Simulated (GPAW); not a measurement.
## NaH: what the settings do to the optical spectrum

How far do the settings move the optical read-outs of NaH?

Calculated with GPAW 26.7.0; DFT, PBE, plane-wave PAW (GPAW data sets), scalar-relativistic, RPA, optical limit.

Most raw output is cut from this account.

## (1) Starting point

Symmetry: Fm-3m, No. 225, cubic system. Conventional cell: a = 4.880 Å, b = 4.880 Å, c = 4.880 Å, α = 90.00°, β = 90.00°, γ = 90.00°. Nearest to Na lie 6 H at 2.44 Å. H has 6 Na at 2.44 Å nearest. Farther neighbours are not listed.

## (2) Ground state

First the ground state: is it a metal or has it a gap?

This step: DFT, PBE, plane-wave PAW (GPAW data sets), scalar-relativistic, ground state (GPAW 26.7.0).

Input file gs.py:

```python
from ase import Atoms
from ase.dft.bandgap import bandgap
from gpaw import GPAW, PW, FermiDirac

atoms = Atoms(['Na', 'H'],
              cell=[[0.000000000000, 2.440000000000, 2.440000000000],
                    [2.440000000000, 0.000000000000, 2.440000000000],
                    [2.440000000000, 2.440000000000, 0.000000000000]],
              scaled_positions=[[0.000000000000, 0.000000000000, 0.000000000000],
                                [0.500000000000, 0.500000000000, 0.500000000000]],
              pbc=[True, True, True])
atoms.calc = GPAW(mode=PW(500), xc='PBE', kpts={'size': (8, 8, 8), 'gamma': True},
                  occupations=FermiDirac(0.05), maxiter=150, txt='gs.txt')
print('energy (eV)', atoms.get_potential_energy())
print('Fermi level (eV)', atoms.calc.get_fermi_level())
print('valence electrons', atoms.calc.get_number_of_electrons())
print('gap (eV)', bandgap(atoms.calc, output=None)[0])
print('direct gap (eV)', bandgap(atoms.calc, direct=True, output=None)[0])
atoms.calc.write('gs.gpw')
```

Command:

```
$ OMP_NUM_THREADS=1 python gs.py
```

It took 4.8 s on 1 thread of Arm Neoverse V1, shared host; peak memory 0.12 GiB.

Read-outs, printed or worked out from the files:

- energy: -5.091 eV
- Fermi energy: -0.01433 eV
- gap on the k-mesh: 3.718 eV
- direct gap on the mesh: 4.557 eV
- electrons: 8

There is a gap, 3.72 eV on this mesh (points off the mesh can give less), so no carriers' term is needed.

## (3) Bands for the response

At the fixed density, many empty bands are solved on the mesh of the response, since the spectrum sums over them.

This step: DFT, PBE, plane-wave PAW (GPAW data sets), scalar-relativistic, bands at fixed density (GPAW 26.7.0).

Input file nscf.py:

```python
from ase.dft.bandgap import bandgap
from gpaw import GPAW, FermiDirac

calc = GPAW('gs.gpw').fixed_density(kpts={'size': (12, 12, 12), 'gamma': True}, nbands=27, convergence={'bands': 21},
                                    occupations=FermiDirac(0.001), txt='nscf.txt')
print('gap (eV)', bandgap(calc, output=None)[0])
print('direct gap (eV)', bandgap(calc, direct=True, output=None)[0])
print('top band over the Fermi level (eV)', min(calc.get_eigenvalues(kpt=k)[20] for k in range(len(calc.get_ibz_k_points()))) - calc.get_fermi_level())
calc.write('full.gpw', mode='all')
```

Command:

```
$ OMP_NUM_THREADS=1 python nscf.py
```

Elapsed: 23 s, on 1 thread; peak memory 0.16 GiB.

## (4) Dielectric function, RPA

Local fields let the induced charge screen the field inside the cell, which as a rule lowers ε, most along directions where the density is uneven.

This step: DFT, PBE, plane-wave PAW (GPAW data sets), scalar-relativistic, RPA, optical limit (GPAW 26.7.0).

Input file df.py:

```python
from gpaw.response.df import DielectricFunction

df = DielectricFunction('full.gpw', frequencies={'type': 'nonlinear', 'domega0': 0.03, 'omega2': 8},
                        ecut=60,
                        eta=0.2,
                        nbands=21,
                        txt='df.txt')
for direction in ['x']:
    df.get_dielectric_function(xc='RPA', direction=direction, filename=f'df_{direction}.csv')
```

Command:

```
$ OMP_NUM_THREADS=1 python df.py
```

Elapsed: 4.5 s, on 1 thread; peak memory 0.18 GiB.

Numbers from this step:

```
electronic dielectric constant ε∞, mean over x, y and z (by symmetry where fewer were run) : 2.803
main peak of Im epsilon, first axis                                                        : 5.554 eV
centre of weight of the strongest loss peak in the window                                  : 10.63 eV
```

Values under the direct gap are tails of Lorentzian lines. Im ε, E ∥ x against photon energy; read off at these points:

```
photon energy (eV)  Im ε, E ∥ x
              0.00            0
              0.50       0.0100
              1.00       0.0210
              1.50       0.0343
              2.00       0.0520
              2.50       0.0777
              3.00        0.120
              3.50        0.200
              4.00        0.401
              4.50         1.37
              5.00         4.57
              5.50         6.91
              5.56         7.01
              6.00         4.61
              6.50         3.25
              7.00         1.92
              7.50         2.08
              8.00         1.15
              8.50        0.941
              9.00        0.962
              9.50        0.746
             10.00        0.578
             10.50        0.656
             11.00        0.507
             11.50        0.470
             12.00        0.480
             12.50        0.290
             13.00        0.386
             13.50        0.229
             14.00        0.343
             14.50        0.232
             15.00        0.233
             15.50        0.208
             16.00        0.129
             16.50        0.131
             17.00        0.140
             17.50        0.118
             18.00       0.0949
             18.50       0.0771
             19.00       0.0673
             19.50       0.0747
             20.00       0.0672
             20.50       0.0869
             21.00        0.112
             21.50        0.139
```

The Im ε, E ∥ x has its highest peak at 5.56 eV. 

## (5) ALDA kernel

ALDA on top of RPA lets exchange and correlation respond too.

This step: DFT, PBE, plane-wave PAW (GPAW data sets), scalar-relativistic, linear-response TDDFT with the ALDA kernel, optical limit (GPAW 26.7.0).

Edit df.py of step 4 so:

```diff
@@ -8,2 +8,2 @@
 for direction in ['x']:
-    df.get_dielectric_function(xc='RPA', direction=direction, filename=f'df_{direction}.csv')
+    df.get_dielectric_function(xc='ALDA', direction=direction, filename=f'df_{direction}.csv')
```

Command:

```
$ OMP_NUM_THREADS=1 python df.py
```

Run time: 5.1 s. Hardware: 1 thread; peak memory 0.32 GiB.

Read-outs, printed or worked out from the files:

* electronic dielectric constant ε∞, mean over x, y and z (by symmetry where fewer were run): 3.031
* main peak of Im epsilon, first axis: 5.466 eV
* centre of weight of the strongest loss peak in the window: 10.79 eV

The runs together. The Im ε by photon energy; read off at these points:

```
photon energy (eV)  base run  ALDA kernel
              0.00         0            0
              0.50    0.0100       0.0120
              1.00    0.0210       0.0253
              1.50    0.0343       0.0415
              2.00    0.0520       0.0632
              2.50    0.0777       0.0953
              3.00     0.120        0.149
              3.50     0.200        0.253
              4.00     0.401        0.522
              4.50      1.37         1.88
              5.00      4.57         6.45
              5.50      6.91         8.36
              5.56      7.01         8.09
              6.00      4.61         4.75
              6.50      3.25         3.32
              7.00      1.92         1.87
              7.50      2.08         1.98
              8.00      1.15         1.12
              8.50     0.941        0.921
              9.00     0.962        0.918
              9.50     0.746        0.709
             10.00     0.578        0.560
             10.50     0.656        0.609
             11.00     0.507        0.456
             11.50     0.470        0.439
             12.00     0.480        0.415
             12.50     0.290        0.272
             13.00     0.386        0.346
             13.50     0.229        0.204
             14.00     0.343        0.315
             14.50     0.232        0.189
             15.00     0.233        0.191
             15.50     0.208        0.154
             16.00     0.129       0.0969
             16.50     0.131        0.111
             17.00     0.140        0.110
             17.50     0.118       0.0921
             18.00    0.0949       0.0727
             18.50    0.0771       0.0645
             19.00    0.0673       0.0607
             19.50    0.0747       0.0662
             20.00    0.0672       0.0687
             20.50    0.0869       0.0860
             21.00     0.112        0.115
             21.50     0.139       0.0955
```

ε∞ goes from 2.80 to 3.03, the main peak goes from 5.55 to 5.47 eV and the centre of weight of the strongest loss peak goes from 10.6 to 10.8 eV, at about the same cost with the bands' step included (this step alone took 5.1 s, against 4.5 s).

## (6) What came out

| Item | Value |
| --- | --- |
| electronic dielectric constant ε∞, mean over x, y and z (by symmetry where fewer were run) (RPA) | 2.80 |
| main peak of Im epsilon, first axis | 5.55 eV |
| centre of weight of the strongest loss peak in the window, first axis | 10.6 eV |

ε∞ moves in “ALDA kernel” (+8 %). On the mesh the gap is 3.72 eV and the least direct gap 4.56 eV, so on this mesh the band edges lie at different points. In the base spectrum excitons and phonon-assisted transitions are missing; PBE gaps are as a rule too small, which pulls the onset down and ε∞ up. The sum runs over mesh points, so small or evenly spaced maxima can still be ripples of the mesh.

[Machine, clock and banner lines and Python warnings are left out of the logs.]

[Logs are printed without paths, hosts, clocks, repeated set-up lines and the standing remarks that a program may print on its own settings, such as how far it seeks lower states.]

[Hosts, paths, dates, database ids (printed as entryN), source tags and the programs' standing remarks are cut or masked in the printed files.]
